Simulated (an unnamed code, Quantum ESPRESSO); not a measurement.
# NaNO3 (R32): zone-centre phonons, part 3 of 4

Wanted: the vibrations of NaNO3 (R32) at Γ, by two programs.

Quantum ESPRESSO 7.5; DFT LDA, scalar-relativistic, plane waves, GBRV ultrasoft pseudopotentials.

So far. Step 5 (Linear response at Γ): The acoustic modes at Γ come out as far as 11.9 cm⁻¹ from zero, where they should vanish, a sizeable error of basis and grid; the Born charges miss their sum rule by 0.0071 e, which is good. The lowest optical mode is imaginary, 25i cm⁻¹, an instability at this level and on this k mesh. Step 6 (Zone-centre analysis): The rule moves no optical mode by more than 0.2 cm⁻¹.

### Step 8. Sum rules set otherwise: a sum rule for molecules or wires on a crystal

This rule also removes rotations, which suits molecules and not a crystal; it is tried to see the harm.

Contents of dynmat.in:

```
&INPUT
  fildyn = 'g.dyn'
  asr    = 'zero-dim'
  fileig = 'dynmat.eig'
  lperm  = .true.
/
```

Run with:

```
$ dynmat.x -in dynmat.in > dynmat.out
```

Log:

```text
[banner, memory and clock lines left out]
Program DYNMAT v.7.5

     Reading Dynamical Matrix from file g.dyn
     ...Force constants read
     ...epsilon and Z* read
     Acoustic Sum Rule: || Z*(ASR) - Z*(orig)|| =    1.727032E+00
     Acoustic Sum Rule: ||dyn(ASR) - dyn(orig)||=    1.657661E-01
     A direction for q was not specified:TO-LO splitting will be absent

     Polarizability (A^3 units)
     multiply by 0.683731 for Clausius-Mossotti correction
         7.579500    0.000000    0.000000
         0.000000    7.579500   -0.000000
         0.000000   -0.000000    4.325250

     IR activities are in (D/A)^2/amu units

# mode   [cm-1]    [THz]      IR
    1     -0.00   -0.0000    0.0000
    2     -0.00   -0.0000    0.0000
    3     -0.00   -0.0000    0.0000
    4      0.00    0.0000    0.0000
    5      0.00    0.0000    0.0000
    6      0.00    0.0000    0.0000
    7    211.02    6.3263    0.4131
    8    211.02    6.3263    0.4131
    9    216.81    6.4999    1.4858
   10    728.90   21.8518    0.0662
   11    728.90   21.8518    0.0662
   12    822.55   24.6594    0.2666
   13   1107.38   33.1983    0.0000
   14   1387.29   41.5899   24.0184
   15   1387.29   41.5899   24.0184

Electronic dielectric permittivity tensor (relative, adimensional)
         2.619464    0.000000    0.000000
         0.000000    2.619464   -0.000000
         0.000000   -0.000000    1.924149

 ... with zone-center polar mode contributions
         3.412970    0.000000    0.000000
         0.000000    3.412970    0.000000
         0.000000    0.000000    3.084668

[end of the log left out, with the tail of the file of modes that dynmat.x writes under the same name]
```

The program raised no error, yet the settings are not those of a careful run.

The fault: a sum rule for molecules or wires on a crystal; 3 optical modes are projected out to zero frequency, as if they were rotations.

For a crystal the rule has to be 'simple' or 'crystal'.

Zone-centre frequencies as printed; negative means imaginary. Modes:

| mode | frequency (cm⁻¹) |
| --- | --- |
| 1 | 0 |
| 2 | 0 |
| 3 | 0 |
| 4 | 0 |
| 5 | 0 |
| 6 | 0 |
| 7 | 211 |
| 8 | 211 |
| 9 | 216.8 |
| 10 | 728.9 |
| 11 | 728.9 |
| 12 | 822.5 |
| 13 | 1107 |
| 14 | 1387 |
| 15 | 1387 |

### Step 9. The LO-TO splitting (1 0 0)

A longitudinal polar mode sets up a macroscopic field that stiffens it; the term hangs on the direction from which q goes to zero.

Contents of dynmat.in:

```
&INPUT
  fildyn = 'g.dyn'
  asr    = 'crystal'
  fileig = 'dynmat.eig'
  q(1)   = 1.0
  q(2)   = 0.0
  q(3)   = 0.0
/
```

Run with:

```
$ dynmat.x -in dynmat.in > dynmat.out
```

Log:

```text
[banner, memory and clock lines left out]
Program DYNMAT v.7.5

     Reading Dynamical Matrix from file g.dyn
     ...Force constants read
     ...epsilon and Z* read
     Acoustic Sum Rule: || Z*(ASR) - Z*(orig)|| =    5.294591E-03
     Acoustic Sum Rule: ||dyn(ASR) - dyn(orig)||=    3.439609E-04

     Polarizability (A^3 units)
     multiply by 0.683731 for Clausius-Mossotti correction
         7.579500    0.000000    0.000000
         0.000000    7.579500   -0.000000
         0.000000   -0.000000    4.325250

     IR activities are in (D/A)^2/amu units

# mode   [cm-1]    [THz]      IR
    1    -25.13   -0.7534    0.3164
    2     -0.00   -0.0000    0.0000
    3     -0.00   -0.0000    0.0000
    4      0.00    0.0000    0.0000
    5    157.13    4.7108    1.0839
    6    184.46    5.5298    0.3909
    7    250.31    7.5042    1.1702
    8    262.77    7.8776    1.0992
    9    292.21    8.7603    1.1811
   10    728.96   21.8535    0.0593
   11    729.44   21.8679    0.0432
   12    822.92   24.6704    0.2701
   13   1107.38   33.1983    0.0000
   14   1388.06   41.6131   23.4872
   15   1502.18   45.0342   24.1144

  )
[end of the log left out, with the tail of the file of modes that dynmat.x writes under the same name]
```

Numbers from this step:

```
highest mode moved by the LO-TO term : 1502 cm⁻¹
```

Zone-centre frequencies as printed; negative means imaginary. Modes:

| mode | frequency (cm⁻¹) |
| --- | --- |
| 1 | -25.13 |
| 2 | 0 |
| 3 | 0 |
| 4 | 0 |
| 5 | 157.1 |
| 6 | 184.5 |
| 7 | 250.3 |
| 8 | 262.8 |
| 9 | 292.2 |
| 10 | 729 |
| 11 | 729.4 |
| 12 | 822.9 |
| 13 | 1107 |
| 14 | 1388 |
| 15 | 1502 |

The field moves 4 modes; the highest of them now lies at 1502 cm⁻¹, where the highest that moved away lay at 1388.

### Step 10. The LO-TO splitting (0 0 1)

Contents of dynmat.in:

```
&INPUT
  fildyn = 'g.dyn'
  asr    = 'crystal'
  fileig = 'dynmat.eig'
  q(1)   = 0.0
  q(2)   = 0.0
  q(3)   = 1.0
/
```

Run with:

```
$ dynmat.x -in dynmat.in > dynmat.out
```

Log:

```text
[banner, memory and clock lines left out]
Program DYNMAT v.7.5

     Reading Dynamical Matrix from file g.dyn
     ...Force constants read
     ...epsilon and Z* read
     Acoustic Sum Rule: || Z*(ASR) - Z*(orig)|| =    5.294591E-03
     Acoustic Sum Rule: ||dyn(ASR) - dyn(orig)||=    3.439609E-04

     Polarizability (A^3 units)
     multiply by 0.683731 for Clausius-Mossotti correction
         7.579500    0.000000    0.000000
         0.000000    7.579500   -0.000000
         0.000000   -0.000000    4.325250

     IR activities are in (D/A)^2/amu units

# mode   [cm-1]    [THz]      IR
    1     -0.00   -0.0000    0.0000
    2     -0.00   -0.0000    0.0000
    3      0.00    0.0000    0.0000
    4     60.71    1.8199    0.1626
    5    157.13    4.7108    1.0839
    6    157.13    4.7108    1.0839
    7    262.77    7.8776    1.0992
    8    262.77    7.8776    1.0992
    9    293.47    8.7979    1.2986
   10    728.96   21.8535    0.0593
   11    728.96   21.8535    0.0593
   12    826.15   24.7673    0.2956
   13   1107.38   33.1983    0.0000
   14   1388.06   41.6131   23.4872
   15   1388.06   41.6131   23.4872

  )
[end of the log left out, with the tail of the file of modes that dynmat.x writes under the same name]
```

This step gave:

| Property | Result |
| --- | --- |
| highest mode moved by the LO-TO term | 826.1 cm⁻¹ |

Zone-centre frequencies as printed; negative means imaginary. Modes:

| mode | frequency (cm⁻¹) |
| --- | --- |
| 1 | 0 |
| 2 | 0 |
| 3 | 0 |
| 4 | 60.71 |
| 5 | 157.1 |
| 6 | 157.1 |
| 7 | 262.8 |
| 8 | 262.8 |
| 9 | 293.5 |
| 10 | 729 |
| 11 | 729 |
| 12 | 826.1 |
| 13 | 1107 |
| 14 | 1388 |
| 15 | 1388 |

The field moves 3 modes; the highest of them now lies at 826 cm⁻¹, where the highest that moved away lay at 823.

### Step 11. The LO-TO splitting (1 1 1)

Contents of dynmat.in:

```
&INPUT
  fildyn = 'g.dyn'
  asr    = 'crystal'
  fileig = 'dynmat.eig'
  q(1)   = 1.0
  q(2)   = 1.0
  q(3)   = 1.0
/
```

Run with:

```
$ dynmat.x -in dynmat.in > dynmat.out
```

Log:

```text
[banners, grids, parts of the stress and lines that vanish by symmetry left out]
[banner, memory and clock lines left out]
Program DYNMAT v.7.5

     Reading Dynamical Matrix from file g.dyn
     ...Force constants read
     ...epsilon and Z* read
     Acoustic Sum Rule: || Z*(ASR) - Z*(orig)|| =    5.294591E-03
     Acoustic Sum Rule: ||dyn(ASR) - dyn(orig)||=    3.439609E-04

     Polarizability (A^3 units)
     multiply by 0.683731 for Clausius-Mossotti correction
         7.579500    0.000000    0.000000
         0.000000    7.579500   -0.000000
         0.000000   -0.000000    4.325250

     IR activities are in (D/A)^2/amu units

# mode   [cm-1]    [THz]      IR
    1     -0.00   -0.0000    0.0000
    2     -0.00   -0.0000    0.0000
[...]
14   1388.06   41.6131   23.4872
   15   1472.49   44.1440   23.9620

  )
[end of the log left out, with the tail of the file of modes that dynmat.x writes under the same name]
```

Read from the output:

```
highest mode moved by the LO-TO term : 1472 cm⁻¹
```

Zone-centre frequencies as printed; negative means imaginary. Modes:

| mode | frequency (cm⁻¹) |
| --- | --- |
| 1 | 0 |
| 2 | 0 |
| 3 | 0 |
| 4 | 15.58 |
| 5 | 157.1 |
| 6 | 178 |
| 7 | 253.9 |
| 8 | 262.8 |
| 9 | 292.5 |
| 10 | 729 |
| 11 | 729.3 |
| 12 | 823.6 |
| 13 | 1107 |
| 14 | 1388 |
| 15 | 1472 |

The field moves 7 modes; the highest of them now lies at 1472 cm⁻¹, where the highest that moved away lay at 1388.

[end of part 3 of 4]

[Host names and launcher messages were left out of these logs when they were recorded.]

[Logs are printed without paths, hosts, clocks, repeated set-up lines and the standing remarks that a program may print on its own settings, such as how far it seeks lower states.]

[Hosts, paths, dates, database ids (printed as entryN), source tags and the programs' standing remarks are cut or masked in the printed files.]
